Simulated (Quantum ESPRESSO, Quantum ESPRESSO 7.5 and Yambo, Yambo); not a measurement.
# ZrS2 (P-3m1): G0W0 with and without spin-orbit coupling

Wanted: the effect of spin-orbit coupling on the quasiparticle gap of ZrS2 (P-3m1).

Main program and level: Quantum ESPRESSO 7.5 and Yambo 5.3.0; PBE and many-body steps on it, plane waves.

**The experiments to reproduce.**

- Gap 1.68 eV: fundamental indirect gap, quoted from earlier experiment; bulk crystal (quoted in “Stress-Tuned Optical Transitions in Layered 1T-MX2 (M= Hf, Zr, Sn; X= S, Se) Crystals”, 2022, arxiv:2210.12074).

Report form: the programs' logs are mostly left out.

**1. Set-up**

Symmetry: P-3m1, No. 164, trigonal system. The conventional cell has a = 3.691 Å, b = 3.691 Å, c = 6.041 Å, α = 90.00°, β = 90.00°, γ = 120.00°. Zr has 6 S at 2.57 Å nearest. S has 3 Zr at 2.57 Å nearest. Farther neighbours and most contacts between anions are not listed.

The cell and positions are those that the Materials Project relaxed with its own functionals (PBE, PBE+U or r2SCAN), kept fixed.

**2. Empty states on the mesh, 6×6×4 mesh, 98 bands**

This step: Quantum ESPRESSO 7.5; DFT, PBE, plane waves, norm-conserving pseudopotentials.

The sums over transitions need many empty states on a uniform mesh; this step solves for them.

pw.in

```
&control
  calculation = 'nscf'
  prefix = 'x'
  outdir = 'o'
  pseudo_dir = 'pseudo'
/
&system
  ibrav = 0
  nat = 3
  ntyp = 2
  ecutwfc = 58.0
  nbnd = 98
  force_symmorphic = .true.
/
&electrons
  conv_thr = 1e-9
  electron_maxstep = 80
  diago_full_acc = .true.
  diago_thr_init = 5e-6
/
ATOMIC_SPECIES
  Zr 91.224 Zr.upf
  S 32.06 S.upf
CELL_PARAMETERS angstrom
  3.6913825498 0.0000000000 0.0000000000
  -1.8456912749 3.1968310632 0.0000000000
  0.0000000000 0.0000000000 6.0410770100
ATOMIC_POSITIONS crystal
  Zr 0.0000000000 0.0000000000 0.0000000000
  S 0.6666666667 0.3333333333 0.7620900300
  S 0.3333333333 0.6666666667 0.2379099700
K_POINTS automatic
  6 6 4 0 0 0
```

Run with:

```console
OMP_NUM_THREADS=1 mpirun -n 4 pw.x -nk 4 -in pw.in > pw.out
```

It took 11 s on 4 MPI ranks of AMD EPYC 7R43, shared host; peak memory 0.36 GiB.

Numbers from this step:

- gap: 1.069 eV
- k of the valence top: 0, 0, 0
- k of the conduction bottom: 0, -0.5, -0.5
- least direct gap: 1.628 eV
- k points computed: 24
- lowest point of the top converged band, above the valence top: 55.3957 eV

On this mesh the gap is 1.069 eV.

The density comes from a self-consistent run that is not shown.

**3. Conversion and set-up**

This step: Yambo 5.3.0; conversion and set-up on PBE, plane waves, norm-conserving pseudopotentials.

The states are converted to the many-body program's format and the q mesh is built.

Run with:

```console
(cd o/x.save; p2y > p2y.log; mv SAVE ../..); yambo > setup.log
```

**4. Scalar-relativistic**

Now the one-shot GW correction: screening in the RPA, then the self-energy of the levels asked for.

This step: G0W0 on PBE, plane waves, norm-conserving pseudopotentials.

gw1.in

```
HF_and_locXC
gw0
dyson
ppa
em1d
rim_cut
RandQpts= 1000000
RandGvec= 1 RL
EXXRLvcs= 58 Ry
VXCRLvcs= 232 Ry
Chimod= "HARTREE"
% BndsRnXp
 1 | 98 |
%
NGsBlkXp= 8 Ry
% LongDrXp
 1 | 1 | 1 |
%
% GbndRnge
 1 | 98 |
%
DysSolver= "n"
ExtendOut
PPAPntXp= 27.21138 eV
% QPkrange
 1 | 1 | 11 | 14 |
 12 | 12 | 11 | 14 |
%
```

Run with:

```console
OMP_NUM_THREADS=1 mpirun -n 4 yambo -F gw1.in -J gw1 -C gw1 > gw1.log
```

Hardware: 4 MPI ranks.

Numbers from this step:

```yaml
g0w0_gap_on_the_points_computed: 2.116 eV
starting_gap_on_the_mesh: 1.069 eV
k_of_the_valence_top: 0, 0, 0
k_of_the_conduction_bottom: 0, -0.5, -0.5
least_direct_g0w0_gap_on_the_computed_points: 2.878 eV
z_at_the_valence_top: 0.7742
z_at_the_conduction_bottom: 0.7903
```

The gap on the mesh goes from 1.07 eV to 2.12 eV, a correction of +1.05 eV.

**5. Empty states on the mesh, 6×6×4 mesh, 196 bands**

This step: Quantum ESPRESSO 7.5; DFT, PBE with spin-orbit coupling, plane waves, norm-conserving pseudopotentials.

Changes to pw.in since step 2:

```diff
@@ -11,4 +11,6 @@
   ecutwfc = 58.0
-  nbnd = 98
+  nbnd = 196
   force_symmorphic = .true.
+  noncolin = .true.
+  lspinorb = .true.
 /
```

Run with:

```console
OMP_NUM_THREADS=1 mpirun -n 4 pw.x -nk 4 -in pw.in > pw.out
```

Run time: 54 s. Hardware: 4 MPI ranks; peak memory 0.74 GiB; 3.5 min of CPU time.

This step gave:

* gap: 1.045 eV
* k of the valence top: 0, 0, 0
* k of the conduction bottom: 0, -0.5, -0.5
* least direct gap: 1.600 eV
* k points computed: 24
* lowest point of the top converged band, above the valence top: 55.3540 eV

On this mesh the gap is 1.045 eV.

The density comes from a self-consistent run that is not shown, made with spin-orbit coupling and fully relativistic files.

**6. Conversion and set-up**

This step: Yambo 5.3.0; conversion and set-up on PBE with spin-orbit coupling, plane waves, norm-conserving pseudopotentials.

Run with:

```console
(cd o/x.save; p2y > p2y.log; mv SAVE ../..); yambo > setup.log
```

**7. With spin-orbit coupling**

This step: G0W0 on PBE with spin-orbit coupling, plane waves, norm-conserving pseudopotentials.

gw4.in

```
HF_and_locXC
gw0
dyson
ppa
em1d
rim_cut
RandQpts= 1000000
RandGvec= 1 RL
EXXRLvcs= 58 Ry
VXCRLvcs= 232 Ry
Chimod= "HARTREE"
% BndsRnXp
 1 | 196 |
%
NGsBlkXp= 8 Ry
% LongDrXp
 1 | 1 | 1 |
%
% GbndRnge
 1 | 196 |
%
DysSolver= "n"
ExtendOut
PPAPntXp= 27.21138 eV
% QPkrange
 1 | 1 | 21 | 28 |
 12 | 12 | 21 | 28 |
%
```

Run with:

```console
OMP_NUM_THREADS=1 mpirun -n 4 yambo -F gw4.in -J gw4 -C gw4 > gw4.log
```

Hardware: 4 MPI ranks.

Numbers from this step:

- G0W0 gap on the points computed: 2.084 eV
- starting gap on the mesh: 1.045 eV
- k of the valence top: 0, 0, 0
- k of the conduction bottom: 0, -0.5, -0.5
- least direct G0W0 gap on the computed points: 2.842 eV
- Z at the valence top: 0.7748
- Z at the conduction bottom: 0.7903

Against G0W0 in Yambo (6×6×4 mesh, 98 bands, screening to 108.8 eV, Godby-Needs plasmon pole), the gap moves by −0.032 eV.

**8. Side by side**

```
                     run   mesh  bands  screening cutoff (eV)  DFT gap (eV)  gap on the mesh (eV)  direct (eV)
     scalar-relativistic  6×6×4     98                  108.8         1.069                 2.116        2.878
with spin-orbit coupling  6×6×4    196                  108.8         1.045                 2.084        2.842
```

**9. Outcome**

```
scalar-relativistic      : 2.116 eV
with spin-orbit coupling : 2.084 eV
known limits             : not at the basis limit; no spin-orbit coupling in some runs
```

**Reading.** With spin-orbit coupling: −0.032 eV against scalar-relativistic, −0.025 eV of it in the start. Against experiment, by with spin-orbit coupling: the gap of 2.08 eV lies +0.40 eV from the measured 1.68 eV (indirect, quoted 2022). These are gaps on the mesh, at modest bands and cutoff. The calculation has static nuclei and no excitons; a measured gap holds zero-point and thermal motion, which mostly lowers it. Bands and cutoff are finite, so the gap is not at the basis limit. The miss can reach some tenths of an eV and take either sign; the mesh is an error of its own. In the G0W0 runs levels were corrected at 2 k points alone, so a gap called «on the mesh» is the least over those, and an edge elsewhere would be missed.

[Paths, hosts, dates, memory and timing lines, banners, echoed tables and standing remarks are left out of the program output.]

[Logs are printed without paths, hosts, clocks, repeated set-up lines and the standing remarks that a program may print on its own settings, such as how far it seeks lower states.]

[Runs of the session that timed out or met a known fault of the program may be left out.]

[Hosts, paths, dates, database ids (printed as entryN), source tags and the programs' standing remarks are cut or masked in the printed files.]
